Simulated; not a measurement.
# Gd2CBr: which magnetic order is lowest

A self-consistent run ends on one state, which hangs on the start. Several orders of Gd2CBr are therefore started and their energies compared.

Main program and level: unnamed code; PBEsol with U = 6 eV on Gd f; plane-wave spin-polarised DFT, collinear, default PAW files, self-consistent single point.

This is a report of a sequence of runs, with most program output left out.

## (1) Set-up

The structure is hexagonal, space group P6_3/mmc (No. 194). The conventional cell has a = 3.736 Å, b = 3.736 Å, c = 14.272 Å, α = 90.00°, β = 90.00°, γ = 120.00°. Nearest to Gd lie 3 C at 2.51 Å and 3 Br at 3.14 Å. Nearest to C lie 6 Gd at 2.51 Å. Nearest to Br lie 6 Gd at 3.14 Å. Farther neighbours and most contacts between anions are not listed.

## (2) Order 1, typed as ferro ++++

The first start has every moment pointing the same way.

input.yaml

```yaml
crystal:
  lattice:
    - [3.735861142, 0.0, 0.0]
    - [-1.867930571, 3.235350654, 0.0]
    - [0.0, 0.0, 14.27215473]
  atoms:
    - { symbol: Gd, position: [0.33333333, 0.66666667, 0.09007068], spin: 7.0 }
    - { symbol: Gd, position: [0.66666667, 0.33333333, 0.59007068], spin: 7.0 }
    - { symbol: Gd, position: [0.66666667, 0.33333333, 0.90992932], spin: 7.0 }
    - { symbol: Gd, position: [0.33333333, 0.66666667, 0.40992932], spin: 7.0 }
    - { symbol: C, position: [0.0, 0.0, 0.0] }
    - { symbol: C, position: [0.0, 0.0, 0.5] }
    - { symbol: Br, position: [0.33333333, 0.66666667, 0.75] }
    - { symbol: Br, position: [0.66666667, 0.33333333, 0.25] }
magnetization:
  spin_polarized: true
kpoints:
  mp_grid: { grid: [14, 14, 4] }
hamiltonian:
  xc: pbesol
  hubbard:
    sites: [{ species: Gd, l: f, u_eff: 6.0 }]
    projectors: ortho-atomic
scf:
  occupations: { method: fermi_dirac, width: 0.1 }
  lower_state_search: "off"
checkpoint:
  write: ground.run
  compress: false
  write_wavefunctions: false
  write_every: 100000
```

Launch:

```sh
$ dft run input.yaml --threads 4 --pin off --max-ram 8192MiB --backend cpu --events-out ev --progress --plain --runs-dir out
```

It took 58 s on 4 threads of Arm Neoverse V1, shared host; peak memory 1.7 GiB; 3.7 min of CPU time.

Site moment by atom:

```csv
atom,site moment (μB)
Gd1,7.01
Gd2,7.01
Gd3,7.01
Gd4,7.01
C5,-0.16
C6,-0.16
Br7,-0.01
Br8,-0.01
```

The run ends ferromagnetic, with moments up to 7.01 μB.

## (3) Run 2 (antiferro +−−+)

Now an order with opposed moments, at the same cutoff and smearing.

input.yaml: that of step 2 with these lines changed.

```diff
@@ -7,4 +7,4 @@
     - { symbol: Gd, position: [0.33333333, 0.66666667, 0.09007068], spin: 7.0 }
-    - { symbol: Gd, position: [0.66666667, 0.33333333, 0.59007068], spin: 7.0 }
-    - { symbol: Gd, position: [0.66666667, 0.33333333, 0.90992932], spin: 7.0 }
+    - { symbol: Gd, position: [0.66666667, 0.33333333, 0.59007068], spin: -7.0 }
+    - { symbol: Gd, position: [0.66666667, 0.33333333, 0.90992932], spin: -7.0 }
     - { symbol: Gd, position: [0.33333333, 0.66666667, 0.40992932], spin: 7.0 }
```

Wall time 1.8 min (4 threads); peak memory 1.8 GiB.

Site moment by atom:

```csv
atom,site moment (μB)
Gd1,6.97
Gd2,-6.97
Gd3,-6.97
Gd4,6.97
C5,0.00
C6,0.00
Br7,0.02
Br8,-0.02
```

The run ends antiferromagnetic, with moments up to 6.97 μB, 11.0 meV an atom above the first run in free energy.

## (4) Start 3: antiferro q=(0,1/2,1/2) +−+−−++−

Wavevectors q are in fractions of the reciprocal vectors of the first cell as typed.

The cell is doubled to 16 atoms to hold this order.

input.yaml, the sections that differ from step 3:

```yaml
crystal:
  lattice:
    - [3.735861142, 0.0, 0.0]
    - [-3.735861142, 6.470701308, 0.0]
    - [-1.867930571, 3.235350654, 14.27215473]
  atoms:
    - { symbol: Gd, position: [0.33333333, 0.288297995, 0.09007068], spin: 7.0 }
    - { symbol: Gd, position: [0.33333333, 0.788297995, 0.09007068], spin: -7.0 }
    - { symbol: Gd, position: [0.66666667, 0.871631325, 0.59007068], spin: 7.0 }
    - { symbol: Gd, position: [0.66666667, 0.371631325, 0.59007068], spin: -7.0 }
    - { symbol: Gd, position: [0.66666667, 0.711702005, 0.90992932], spin: -7.0 }
    - { symbol: Gd, position: [0.66666667, 0.211702005, 0.90992932], spin: 7.0 }
    - { symbol: Gd, position: [0.33333333, 0.128368675, 0.40992932], spin: 7.0 }
    - { symbol: Gd, position: [0.33333333, 0.628368675, 0.40992932], spin: -7.0 }
    - { symbol: C, position: [0.0, 0.0, 0.0] }
    - { symbol: C, position: [0.0, 0.5, 0.0] }
    - { symbol: C, position: [0.0, 0.75, 0.5] }
    - { symbol: C, position: [0.0, 0.25, 0.5] }
    - { symbol: Br, position: [0.33333333, 0.958333335, 0.75] }
    - { symbol: Br, position: [0.33333333, 0.458333335, 0.75] }
    - { symbol: Br, position: [0.66666667, 0.041666665, 0.25] }
    - { symbol: Br, position: [0.66666667, 0.541666665, 0.25] }
kpoints:
  mp_grid: { grid: [13, 13, 13] }
# magnetization, hamiltonian, scf, checkpoint: as in step 3
```

It took 40 s on 4 threads; peak memory 6.3 GiB.

The program refused the input before any cycle.

The program's message: “Error: memory limit exceeded: the `cold-start seed` phase needs 16.52 GiB against the run's memory maximum of 8.00 GiB; largest carriers: wavefunctions 10.13 GiB, hubbard atomic tables 5.79 GiB, unmod …”

The program's reason: memory limit exceeded: the `cold-start seed` phase needs 16.52 GiB against the run's memory maximum of 8.00 GiB.

## (5) Run 4 (antiferro q=(0,1/2,0) +−+−+−−+)

The cell is doubled to 16 atoms to hold this order.

input.yaml, the sections that differ from step 4:

```yaml
crystal:
  lattice:
    - [3.735861142, 0.0, 0.0]
    - [-3.735861142, 6.470701308, 0.0]
    - [0.0, 0.0, 14.27215473]
  atoms:
    - { symbol: Gd, position: [0.33333333, 0.333333335, 0.09007068], spin: 7.0 }
    - { symbol: Gd, position: [0.33333333, 0.833333335, 0.09007068], spin: -7.0 }
    - { symbol: Gd, position: [0.66666667, 0.166666665, 0.59007068], spin: 7.0 }
    - { symbol: Gd, position: [0.66666667, 0.666666665, 0.59007068], spin: -7.0 }
    - { symbol: Gd, position: [0.66666667, 0.166666665, 0.90992932], spin: 7.0 }
    - { symbol: Gd, position: [0.66666667, 0.666666665, 0.90992932], spin: -7.0 }
    - { symbol: Gd, position: [0.33333333, 0.333333335, 0.40992932], spin: -7.0 }
    - { symbol: Gd, position: [0.33333333, 0.833333335, 0.40992932], spin: 7.0 }
    - { symbol: C, position: [0.0, 0.0, 0.0] }
    - { symbol: C, position: [0.0, 0.5, 0.0] }
    - { symbol: C, position: [0.0, 0.0, 0.5] }
    - { symbol: C, position: [0.0, 0.5, 0.5] }
    - { symbol: Br, position: [0.33333333, 0.333333335, 0.75] }
    - { symbol: Br, position: [0.33333333, 0.833333335, 0.75] }
    - { symbol: Br, position: [0.66666667, 0.166666665, 0.25] }
    - { symbol: Br, position: [0.66666667, 0.666666665, 0.25] }
kpoints:
  mp_grid: { grid: [14, 7, 4] }
# magnetization, hamiltonian, scf, checkpoint: as in step 4
```

Elapsed: 6.5 min, on 4 threads; peak memory 7.1 GiB.

Residual by cycle:

cycle, log10 residual and a bar from the least value:
```
        1        2.6 ##############################
        2        2.1 ############################
        4        1.0 ########################
        5        0.1 #####################
        6       -0.1 ####################
        7       -0.5 ###################
        9       -1.2 #################
       10       -1.5 ################
       11       -1.9 ##############
       12       -3.0 ##########
       14       -5.0 ###
       15       -5.9
```

The run was cut off at its time limit.

After 15 cycles the residual stands at 1.4e-6.

## (6) The states side by side

Lowest of the starts tried; no proof of the ground state. Ranking, by row:

```csv
typed order,final state,order kept,energy over the lowest (meV an atom),energy (meV a magnetic atom),largest moment (μB),net moment (μB a cell),atoms
ferro ++++,ferromagnetic,yes,0,0,7.007,29.12,8
antiferro +--+,antiferromagnetic,yes,11.01,22.02,6.968,0,8
```

## (7) Outcome

```yaml
lowest_state_found: ferromagnetic (typed ferro ++++)
largest_site_moment_in_that_state: 7.01 μB
net_moment_a_cell_in_that_state: 29.1 μB
next_state: antiferromagnetic, 22.0 meV a magnetic atom higher
```

**Reading.** Of the runs that finished, the ferromagnetic state from the start «ferro ++++» lies lowest, with moments up to 7.01 μB, 22 meV a magnetic atom below the next, an antiferromagnetic state. The moments on Gd change by no more than 1 % between the orders, so they keep their size. Not in the ranking, since the run did not finish: «antiferro q=(0,1/2,1/2) +−+−−++−» and «antiferro q=(0,1/2,0) +−+−+−−+». These are free energies at a smearing of 0.1 eV; extrapolated to zero width the step to the next state is 25.8 meV a magnetic atom.

What this leaves open: Only free energies at a smearing of 0.1 eV are compared; with states at the Fermi level the differences shift at zero width. Only 2 distinct collinear end states were compared; further patterns, canted and longer-period orders are not in the ranking. The cell is a computed entry of a database, at its computed volume; whether it is the phase that this substance takes at low temperature was not checked, so the results belong to this structure alone. The program's own search for lower states was off in the run that this rests on. The 4f shell is half filled, so it carries no orbital moment to first order.

[Logs and program files are shortened in this print: banners, set-up blocks, solver, clock and traceback lines can be left out without a mark of their own.]

[Logs are printed without paths, hosts, clocks, repeated set-up lines and the standing remarks that a program may print on its own settings, such as how far it seeks lower states.]

[Hosts, paths, dates, database ids (printed as entryN), source tags and the programs' standing remarks are cut or masked in the printed files.]

[Where a cell is said to come from a database of computed structures, the database is the Materials Project.]
